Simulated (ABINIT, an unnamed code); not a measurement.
# CsCdF3 (Pm-3m): Bethe-Salpeter spectra with ABINIT, part 2 of 3

Wanted: excitons and ε₂ of CsCdF3 (Pm-3m), with cost.

ABINIT 10.8.3 and the unnamed code; LDA and many-body steps on it, plane waves. Known limits of the many-body steps: not at the basis limit; d shell near the gap, gap tends to lie low; no spin-orbit coupling; coarse k mesh; bindings not settled in the k mesh.

So far. Step 5 (Excitons): The lowest state lies at 6.048 eV, 1.606 eV under the direct gap. Step 6 (Triplet (no exchange term)): The lowest triplet lies at 6.025 eV; without spin-orbit coupling triplets are dark, so no spectrum is read.

## 7. Beyond Tamm-Dancoff

Level of this step: Bethe-Salpeter equation on LDA with a scissors shift, plane waves, norm-conserving pseudopotentials (ABINIT).

The input, run.abi:

```
acell 3*1.0 Angstrom
rprim 
  4.486810680000 0.000000000000 0.000000000000
  0.000000000000 4.486810680000 0.000000000000
  0.000000000000 0.000000000000 4.486810680000
ntypat 3
znucl 55 48 9
natom 5
typat 1 2 3 3 3
xred 
  0.000000000000 0.000000000000 0.000000000000
  0.500000000000 0.500000000000 0.500000000000
  0.000000000000 0.500000000000 0.500000000000
  0.500000000000 0.000000000000 0.500000000000
  0.500000000000 0.500000000000 0.000000000000
pp_dirpath "pseudos"
pseudos "Cs.upf, Cd.upf, F.upf"
ecut 47
ngkpt 2 2 2
nshiftk 1
shiftk 0 0 0
kptopt 1
chksymbreak 0
istwfk *1
occopt 1
irdwfk 1
optdriver 99
bs_calctype 1
mbpt_sciss 3.482 eV
bs_loband 17
nband 27
bs_exchange_term 1
bs_coulomb_term 11
bs_coupling 1
bs_algorithm 1
bs_freq_mesh 0 12 0.1 eV
zcut 0.15 eV
ecuteps 3.6
ecutwfn 23.5
inclvkb 2
irdscr 1
indata_prefix "in"
outdata_prefix "out"
tmpdata_prefix "tmp"
```

Started as:

```bash
> OMP_NUM_THREADS=1 mpirun -n 4 abinit run.abi > log
```

Numbers of over 12 decimals in the logs are rounded to 6 here.

Output:

```text
.Version 10.8.3 of ABINIT. v10.8.2 released Aug 2026.

 Symmetries : space group Pm -3 m (#221); Bravais cP (primitive cubic)
[... echo of the input left out ...]
== DATASET  1 ==================================================================
-   mpi_nproc: 4, omp_nthreads: 1 (-1 if OMP is not activated)

--- !DatasetInfo
iteration_state: {dtset: 1, }
dimensions: {natom: 5, nkpt: 4, mband: 27, nsppol: 1, nspinor: 1, nspden: 1, mpw: 3362, }
cutoff_energies: {ecut:  23.5, pawecutdg:  -1.0, }
electrons: {nelect:   5.00000000E+01, charge:   0.00000000E+00, occopt:   1.00000000E+00, tsmear:   1.00000000E-02, }

 Exciton: Calculation of dielectric properties by solving the Bethe-Salpeter equation
 in frequency domain and reciprocal space on a transitions basis set.
 Based on a program developed by L. Reining, V. Olevano, F. Sottile,
 S. Albrecht, and G. Onida. Incorporated in ABINIT by M. Giantomassi.

.Using double precision arithmetic ; gwpc =  8

[... cell and pseudopotentials left out ...]
--------------------------------------------------------------------------------

 ==== K-mesh for the wavefunctions ====
 Number of points in the irreducible wedge :     4
[... list of points left out ...]
 Together with 48 symmetry operations and time-reversal symmetry
 yields     8 points in the full Brillouin Zone.

 ==== Q-mesh for the screening function ====
 Number of points in the irreducible wedge :     4
[... list of points left out ...]
 Together with 48 symmetry operations and time-reversal symmetry
 yields     8 points in the full Brillouin Zone.

 vcoul_init : cutoff-mode = AUXILIARY_FUNCTION
 q-points for optical limit:   1
     1)      0.000010    0.000020    0.000030
 setmesh: FFT mesh size selected  =    25x   25x   25
          total number of points  =        15625
[...]
q = (  0.000000  1.349450  0.000000) [r.l.u.]
 q = (  0.000000  0.000000  1.349450) [r.l.u.]
 q = (  1.349450  0.000000  0.000000) [r.l.u.]
 q = (  0.000000  1.349450  0.000000) [r.l.u.]
 q = (  0.000000  0.000000  1.349450) [r.l.u.]
 Number of electrons calculated from density =   49.9723; Expected =   50.0000
 average of density, n =  0.081982
 r_s =    1.4280
 omega_plasma =   27.6195 [eV]

. Writing resonant excitonic Hamiltonian on file out_BSR; file size=   0.00 [Gb].
. Writing coupling excitonic Hamiltonian on file out_BSC; file size=   0.00 [Gb].
. Direct diagonalization of the full excitonic Hamiltonian, Matrix size= 288
. Using LAPACK sequential version to solve FHv = ev with H positive definite.
 First excitonic eigenvalue:    6.06 [eV].
 Last  excitonic eigenvalue:   13.85 [eV].

 GW  direct gap       7.65  0.00 [eV]
 EXC direct gap       6.06  0.00 [eV]
 EXC binding energy   1.60  0.00 [eV]

 Excitonic eigenvalues up to the GW energy gap [eV]
145 (  6.06  0.00)
146 (  6.06  0.00)
147 (  6.06  0.00)
148 (  6.40  0.00)
149 (  6.40  0.00)
150 (  6.40  0.00)

 Macroscopic dielectric function:
 omega [eV] <KS_RPA_nlf>  <GW_RPA_nlf>  <BSE>
   0.0000   1.5862   0.0000   1.3699   0.0000   1.4704   0.0000
   0.1000   1.5864   0.0006   1.3700   0.0001   1.4705   0.0003
   0.2000   1.5870   0.0012   1.3701   0.0002   1.4708   0.0005
[...]
0.8000   1.5991   0.0050   1.3726   0.0010   1.4762   0.0022
   0.9000   1.6027   0.0057   1.3733   0.0011   1.4778   0.0025

 Writing KS-RPA macroscopic dielectric function without local fields to file: out_RPA_NLF_MDF
 Writing GW-RPA macroscopic dielectric function without local fields to file: out_GW_NLF_MDF
 Writing EXC Macroscopic dielectric function to file: out_EXC_MDF

== END DATASET(S) ==============================================================
================================================================================

 -outvars: echo values of variables after computation  --------
           etotal      0.0000000000E+00
            nband          27
             nkpt           4
          spgroup         221
 [... the other variables as echoed above ...]

 Calculation completed.
```

Numbers from this step:

```
direct gap of the transition levels              : 7.655 eV
transitions in the window                        : 144
lowest state                                     : 6.06 eV
binding of the lowest state below the direct gap : 1.595 eV
Coulomb term of one mesh cell                    : 1.703 eV
```

The binding is 0.94 times the screened Coulomb term of one mesh cell (1.70 eV), so it is not shown settled.

The lowest state lies at 6.060 eV, 1.595 eV under the direct gap.

The ε₂ has structure finer than the step of the table below, so its rows give means over 0.5 eV, whole bins alone (the curve runs from 0 to 11.9 eV). Peaks (eV: height): BSE 6.10: 4.09, 7.70: 1.31, 8.80: 2.05, 10.20: 2.06; no electron-hole interaction 7.70: 3.05, 9.30: 0.837, 10.50: 2.02, 11.00: 1.22; Kohn-Sham, no shift 4.20: 3.22, 5.80: 0.823, 7.00: 1.99, 8.50: 2.91.

Mean over the three Cartesian directions of q; broadening 0.15 eV; transition window only. Limits: finite bands, cutoff and mesh; d shell near the gap, gap tends to lie low; no spin-orbit coupling; coarse k mesh; exciton not shown settled in the k mesh. The ε₂ by photon energy; means over each step:

```tsv
photon energy (eV)	BSE	no electron-hole interaction	Kohn-Sham, no shift
0.5	0.00135	6.3e-4	0.00304
1.0	0.00281	0.00128	0.00653
1.5	0.00445	0.00197	0.0112
2.0	0.00647	0.00277	0.0183
2.5	0.00912	0.00367	0.0314
3.0	0.0128	0.00481	0.0629
3.5	0.0185	0.00622	0.195
4.0	0.0282	0.00813	1.65
4.5	0.0478	0.0108	0.907
5.0	0.101	0.0148	0.167
5.5	0.380	0.0215	0.289
6.0	2.60	0.0346	0.460
6.5	0.673	0.0670	0.295
7.0	0.203	0.208	1.31
7.5	0.641	1.73	0.957
8.0	0.511	0.830	1.31
8.5	0.760	0.164	2.11
9.0	1.22	0.310	0.863
9.5	0.771	0.444	0.187
10.0	1.48	0.311	0.124
10.5	1.11	1.32	0.0680
11.0	0.244	0.952	0.0578
11.5	0.0783	1.35	0.252
```

## 8. Dielectric constant by perturbation theory

This step: unnamed code; DFT, LDA, linear response to an electric field, plane waves, PAW.

ε∞ sets how strongly the crystal screens. Perturbation theory gives it with local fields and without a sum over empty bands.

The input, input.yaml:

```yaml
crystal:
  lattice:
    - [4.48681068, 0.0, 0.0]
    - [0.0, 4.48681068, 0.0]
    - [0.0, 0.0, 4.48681068]
  atoms:
    - { symbol: Cs, position: [0.0, 0.0, 0.0] }
    - { symbol: Cd, position: [0.5, 0.5, 0.5] }
    - { symbol: F, position: [0.0, 0.5, 0.5] }
    - { symbol: F, position: [0.5, 0.0, 0.5] }
    - { symbol: F, position: [0.5, 0.5, 0.0] }
kpoints:
  mp_grid: { grid: [6, 6, 6] }
hamiltonian:
  xc: lda
scf:
  occupations: { method: fixed }
dielectric: {}
```

Started as:

```bash
> dft run input.yaml --threads 4 --pin off --max-ram 7372MiB --backend cpu --events-out ev --progress --plain --runs-dir out
```

Output:

```text
Engine: dft, aarch64-unknown-linux-gnu
Pseudopotentials: kind: paw
Pseudopotential: Cs, paw, valence charge 9, recommended cutoff 420 eV (normal), Cs.paw
Pseudopotential: Cd, paw, valence charge 20, recommended cutoff 420 eV (normal), Cd.paw
Pseudopotential: F, paw, valence charge 7, recommended cutoff 420 eV (normal), F.paw
Functional definition: SPW92
  exchange = slater_x
  correlation = pw_c
[...]
2.46833   -0.00000    0.00000
         0.00000    2.46833    0.00000
[...]
site 2:
[...]
site 3:
[...]
0.00000    0.00000   -1.02032
    site 4:
        -1.02032    0.00000    0.00000
         0.00000   -1.02032    0.00000
         0.00000    0.00000   -1.77491
  Z* charge neutrality: 3.080e-5 e pre-enforcement
  k-mesh period / interband length: 26.9 Å / 1.26 Å = 21.45 at k = (0.0000, 0.0000, 0.0000), direct gap 4.172 eV — 14 or more, which is no proof of convergence
[key lines of the parts left out:]
SCF converged after 9 iterations
Free energy (F): -16007.932679 eV
Fermi energy:    4.397188 eV
```

Wall time 7.5 s (4 threads); peak memory 0.67 GiB; 28 s of CPU time.

The field response gives a mean ε∞ of 2.72, which the model screening below takes as its input.

## 9. Model screening

This step: ABINIT 10.8.3; Bethe-Salpeter equation on LDA with a scissors shift, plane waves, norm-conserving pseudopotentials.

Changes to run.abi since step 7:

```diff
@@ -29,9 +29,9 @@
 mbpt_sciss 3.482 eV
-bs_loband 17
-nband 27
+bs_loband 9
+nband 28
 bs_exchange_term 1
-bs_coulomb_term 11
-bs_coupling 1
-bs_algorithm 1
-bs_freq_mesh 0 12 0.1 eV
+bs_coulomb_term 21
+bs_coupling 0
+bs_algorithm 2
+bs_freq_mesh 0 14 0.1 eV
 zcut 0.15 eV
@@ -40,3 +40,6 @@
 inclvkb 2
-irdscr 1
+mdf_epsinf 2.72
+irdden 1
+bs_haydock_niter 300
+bs_haydock_tol -0.02 0
 indata_prefix "in"
```

Started as:

```bash
> OMP_NUM_THREADS=1 mpirun -n 4 abinit run.abi > log
```

Output:

```text
.Version 10.8.3 of ABINIT. v10.8.2 released Aug 2026.

 Symmetries : space group Pm -3 m (#221); Bravais cP (primitive cubic)
[... echo of the input left out ...]
== DATASET  1 ==================================================================
-   mpi_nproc: 4, omp_nthreads: 1 (-1 if OMP is not activated)

--- !DatasetInfo
iteration_state: {dtset: 1, }
dimensions: {natom: 5, nkpt: 4, mband: 28, nsppol: 1, nspinor: 1, nspden: 1, mpw: 3362, }
cutoff_energies: {ecut:  23.5, pawecutdg:  -1.0, }
[...]
0.1000   1.9511   0.0007   1.6450   0.0002   1.7942   0.0003
   0.2000   1.9518   0.0014   1.6452   0.0003   1.7946   0.0007
[...]
0.8000   1.9660   0.0058   1.6485   0.0013   1.8015   0.0028
   0.9000   1.9702   0.0067   1.6495   0.0015   1.8035   0.0032

== END DATASET(S) ==============================================================
================================================================================

 -outvars: echo values of variables after computation  --------
           etotal      0.0000000000E+00
            nband          28
             nkpt           4
          spgroup         221
 [... the other variables as echoed above ...]

 Calculation completed.
```

This step gave:

| Property | Result |
| --- | --- |
| direct gap of the transition levels | 7.655 eV |
| transitions in the window | 408 |
| Coulomb term of one mesh cell | 1.674 eV |

## 10. Empty states on the mesh, 4×4×4 mesh, 42 bands

This step: DFT, LDA, plane waves, norm-conserving pseudopotentials.

Changes to run.abi since step 9:

```diff
@@ -18,28 +18,15 @@
 ecut 47
-ngkpt 2 2 2
+ngkpt 4 4 4
 nshiftk 1
-shiftk 0 0 0
-kptopt 1
+shiftk 0.11 0.21 0.31
+kptopt 3
 chksymbreak 0
+iscf -2
+irdden 1
 istwfk *1
-occopt 1
-irdwfk 1
-optdriver 99
-bs_calctype 1
-mbpt_sciss 3.482 eV
-bs_loband 9
-nband 28
-bs_exchange_term 1
-bs_coulomb_term 21
-bs_coupling 0
-bs_algorithm 2
-bs_freq_mesh 0 14 0.1 eV
-zcut 0.15 eV
-ecuteps 3.6
-ecutwfn 23.5
-inclvkb 2
-mdf_epsinf 2.72
-irdden 1
-bs_haydock_niter 300
-bs_haydock_tol -0.02 0
+nband 42
+nbdbuf 4
+tolwfr 1e-09
+nstep 60
+prtvol 0
 indata_prefix "in"
```

Output:

```text
.Version 10.8.3 of ABINIT. v10.8.2 released Aug 2026.

 Symmetries : space group Pm -3 m (#221); Bravais cP (primitive cubic)
[... echo of the input left out ...]
== DATASET  1 ==================================================================
-   mpi_nproc: 4, omp_nthreads: 1 (-1 if OMP is not activated)

--- !DatasetInfo
iteration_state: {dtset: 1, }
dimensions: {natom: 5, nkpt: 64, mband: 42, nsppol: 1, nspinor: 1, nspden: 1, mpw: 9421, }
cutoff_energies: {ecut:  47.0, pawecutdg:  -1.0, }
[...]
0.02552    0.18495    0.34069    0.34176    0.41492    0.43984    0.44043    0.44295
   0.50833    0.51458    0.52283    0.64758    0.64986    0.65105    0.65153    0.70844
   0.71418    0.71843
 prteigrs : prtvol=0 or 1, do not print more k-points.

== END DATASET(S) ==============================================================
================================================================================

 -outvars: echo values of variables after computation  --------
            nband          42
             nkpt          64
          spgroup         221
 [... the other variables as echoed above ...]

 Calculation completed.
```

This step gave:

| Item | Value |
| --- | --- |
| gap | 3.296 eV |
| k of the valence top | -0.4725, -0.4475, -0.4225 |
| k of the conduction bottom | 0.0275, 0.0525, 0.0775 |
| least direct gap | 4.338 eV |
| k points computed | 64 |
| lowest point of the top converged band, above the valence top | 14.16 eV |

On this mesh the gap is 3.296 eV.

## 11. Denser, shifted k mesh (4×4×4)

This step: Bethe-Salpeter equation on LDA with a scissors shift, plane waves, norm-conserving pseudopotentials.

Changes to run.abi since step 10:

```diff
@@ -23,10 +23,23 @@
 chksymbreak 0
-iscf -2
+istwfk *1
+occopt 1
+irdwfk 1
+optdriver 99
+bs_calctype 1
+mbpt_sciss 3.482 eV
+bs_loband 12
+nband 28
+bs_exchange_term 1
+bs_coulomb_term 21
+bs_coupling 0
+bs_algorithm 2
+bs_freq_mesh 0 14 0.1 eV
+zcut 0.15 eV
+ecuteps 3
+ecutwfn 23.5
+inclvkb 2
+mdf_epsinf 2.72
 irdden 1
-istwfk *1
-nband 42
-nbdbuf 4
-tolwfr 1e-09
-nstep 60
-prtvol 0
+bs_haydock_niter 300
+bs_haydock_tol -0.02 0
 indata_prefix "in"
```

Output:

```text
.Version 10.8.3 of ABINIT. v10.8.2 released Aug 2026.

 Symmetries : space group Pm -3 m (#221); Bravais cP (primitive cubic)
[... echo of the input left out ...]
== DATASET  1 ==================================================================
-   mpi_nproc: 4, omp_nthreads: 1 (-1 if OMP is not activated)

--- !DatasetInfo
iteration_state: {dtset: 1, }
dimensions: {natom: 5, nkpt: 64, mband: 28, nsppol: 1, nspinor: 1, nspden: 1, mpw: 3336, }
cutoff_energies: {ecut:  23.5, pawecutdg:  -1.0, }
[...]
0.1000   1.8451   0.0005   1.5871   0.0001   1.7174   0.0003
   0.2000   1.8456   0.0009   1.5872   0.0003   1.7177   0.0005
[...]
0.8000   1.8551   0.0039   1.5899   0.0011   1.7231   0.0022
   0.9000   1.8579   0.0044   1.5907   0.0012   1.7247   0.0025

== END DATASET(S) ==============================================================
================================================================================

 -outvars: echo values of variables after computation  --------
           etotal      0.0000000000E+00
            nband          28
             nkpt          64
          spgroup         221
 [... the other variables as echoed above ...]

 Calculation completed.
```

This step gave:

```yaml
direct_gap_of_the_transition_levels: 7.821 eV
transitions_in_the_window: 2688
coulomb_term_of_one_mesh_cell: 0.8368 eV
```

## 12. Empty states on the mesh, 4×4×4 mesh, 42 bands

This step: DFT, LDA, plane waves, norm-conserving pseudopotentials.

Changes to run.abi since step 11:

```diff
@@ -23,23 +23,10 @@
 chksymbreak 0
+iscf -2
+irdden 1
 istwfk *1
-occopt 1
-irdwfk 1
-optdriver 99
-bs_calctype 1
-mbpt_sciss 3.482 eV
-bs_loband 12
-nband 28
-bs_exchange_term 1
-bs_coulomb_term 21
-bs_coupling 0
-bs_algorithm 2
-bs_freq_mesh 0 14 0.1 eV
-zcut 0.15 eV
-ecuteps 3
-ecutwfn 23.5
-inclvkb 2
-mdf_epsinf 2.72
-irdden 1
-bs_haydock_niter 300
-bs_haydock_tol -0.02 0
+nband 42
+nbdbuf 4
+tolwfr 1e-09
+nstep 60
+prtvol 0
 indata_prefix "in"
```

Output:

```text
.Version 10.8.3 of ABINIT. v10.8.2 released Aug 2026.

 Symmetries : space group Pm -3 m (#221); Bravais cP (primitive cubic)
[... echo of the input left out ...]
== DATASET  1 ==================================================================
-   mpi_nproc: 4, omp_nthreads: 1 (-1 if OMP is not activated)

--- !DatasetInfo
iteration_state: {dtset: 1, }
dimensions: {natom: 5, nkpt: 64, mband: 42, nsppol: 1, nspinor: 1, nspden: 1, mpw: 9421, }
cutoff_energies: {ecut:  47.0, pawecutdg:  -1.0, }
[...]
0.02552    0.18495    0.34069    0.34176    0.41492    0.43984    0.44043    0.44295
   0.50833    0.51458    0.52283    0.64758    0.64986    0.65105    0.65153    0.70844
   0.71418    0.71843
 prteigrs : prtvol=0 or 1, do not print more k-points.

== END DATASET(S) ==============================================================
================================================================================

 -outvars: echo values of variables after computation  --------
            nband          42
             nkpt          64
          spgroup         221
 [... the other variables as echoed above ...]

 Calculation completed.
```

This step gave:

```yaml
gap: 3.296 eV
k_of_the_valence_top: -0.4725, -0.4475, -0.4225
k_of_the_conduction_bottom: 0.0275, 0.0525, 0.0775
least_direct_gap: 4.338 eV
k_points_computed: 64
lowest_point_of_the_top_converged_band_above_the_valence_top: 14.16 eV
```

On this mesh the gap is 3.296 eV.

## 13. Denser, shifted k mesh (4×4×4)

This step: Bethe-Salpeter equation on LDA with a scissors shift, plane waves, norm-conserving pseudopotentials.

Changes to run.abi since step 12:

```diff
@@ -23,10 +23,23 @@
 chksymbreak 0
-iscf -2
+istwfk *1
+occopt 1
+irdwfk 1
+optdriver 99
+bs_calctype 1
+mbpt_sciss 3.482 eV
+bs_loband 12
+nband 28
+bs_exchange_term 1
+bs_coulomb_term 21
+bs_coupling 0
+bs_algorithm 2
+bs_freq_mesh 0 14 0.1 eV
+zcut 0.15 eV
+ecuteps 3
+ecutwfn 23.5
+inclvkb 2
+mdf_epsinf 2.72
 irdden 1
-istwfk *1
-nband 42
-nbdbuf 4
-tolwfr 1e-09
-nstep 60
-prtvol 0
+bs_haydock_niter 300
+bs_haydock_tol -0.02 0
 indata_prefix "in"
```

Output:

```text
.Version 10.8.3 of ABINIT. v10.8.2 released Aug 2026.

 Symmetries : space group Pm -3 m (#221); Bravais cP (primitive cubic)
[... echo of the input left out ...]
== DATASET  1 ==================================================================
-   mpi_nproc: 4, omp_nthreads: 1 (-1 if OMP is not activated)

--- !DatasetInfo
iteration_state: {dtset: 1, }
dimensions: {natom: 5, nkpt: 64, mband: 28, nsppol: 1, nspinor: 1, nspden: 1, mpw: 3336, }
cutoff_energies: {ecut:  23.5, pawecutdg:  -1.0, }
[...]
0.1000   1.8451   0.0005   1.5871   0.0001   1.7174   0.0003
   0.2000   1.8456   0.0009   1.5872   0.0003   1.7177   0.0005
[...]
0.8000   1.8551   0.0039   1.5899   0.0011   1.7231   0.0022
   0.9000   1.8579   0.0044   1.5907   0.0012   1.7247   0.0025

== END DATASET(S) ==============================================================
================================================================================

 -outvars: echo values of variables after computation  --------
           etotal      0.0000000000E+00
            nband          28
             nkpt          64
          spgroup         221
 [... the other variables as echoed above ...]

 Calculation completed.
```

Numbers from this step:

```
direct gap of the transition levels : 7.821 eV
transitions in the window           : 2688
Coulomb term of one mesh cell       : 0.8368 eV
```

The ε₂ has structure finer than the step of the table below, so its rows give means over 0.5 eV, whole bins alone (the curve runs from 0 to 13.9 eV). Peaks (eV: height): BSE 6.90: 2.86, 8.10: 2.91, 11.00: 1.58; no electron-hole interaction 10.00: 1.73, 10.60: 1.49, 12.80: 1.97; Kohn-Sham, no shift 6.50: 1.74, 7.10: 1.48, 9.30: 1.96, 12.70: 2.38.

Mean over the three Cartesian directions of q; broadening 0.15 eV; transition window only. Limits: finite bands, cutoff and mesh; d shell near the gap, gap tends to lie low; no spin-orbit coupling; exciton not shown settled in the k mesh. ε₂ against photon energy; means over each step:

```tsv
photon energy (eV)	BSE	no electron-hole interaction	Kohn-Sham, no shift
0.5	0.00136	6.8e-4	0.0024
1.0	0.00280	0.00138	0.00496
1.5	0.00437	0.00212	0.00796
2.0	0.00620	0.00294	0.0118
2.5	0.00836	0.00382	0.0171
3.0	0.0111	0.00487	0.0257
3.5	0.0148	0.00608	0.0436
4.0	0.0200	0.00756	0.131
4.5	0.0279	0.00943	0.367
5.0	0.0415	0.0119	0.580
5.5	0.0692	0.0153	0.942
6.0	0.149	0.0203	1.48
6.5	0.790	0.0287	1.59
7.0	1.96	0.0470	1.33
7.5	1.58	0.142	1.16
8.0	2.29	0.373	0.960
8.5	1.32	0.592	1.25
9.0	0.892	0.964	1.60
9.5	0.736	1.50	1.76
10.0	0.662	1.58	1.08
10.5	0.943	1.34	0.661
11.0	1.37	1.14	0.489
11.5	0.778	0.968	0.433
12.0	0.674	1.26	0.811
12.5	0.630	1.62	1.94
13.0	0.578	1.74	1.82
13.5	0.547	1.06	0.915
```

(Continued in part 3 of 3.)

[Paths, hosts, dates, memory and timing lines, banners, echoed tables and standing remarks are left out of the program output.]

[Logs are printed without paths, hosts, clocks, repeated set-up lines and the standing remarks that a program may print on its own settings, such as how far it seeks lower states.]

[Runs of the session that timed out or met a known fault of the program may be left out.]

[Hosts, paths, dates, database ids (printed as entryN), source tags and the programs' standing remarks are cut or masked in the printed files.]

[G0W0 gaps are taken among the corrected bands and points alone; a level outside them can change the order at an edge.]

[Where the unnamed code stands beside ABINIT at settings called matched, ABINIT's density can come from a denser mesh and the files from another edition; pairs whose starting gaps differed by over 0.03 eV were left out, so agreement reads better than it is.]
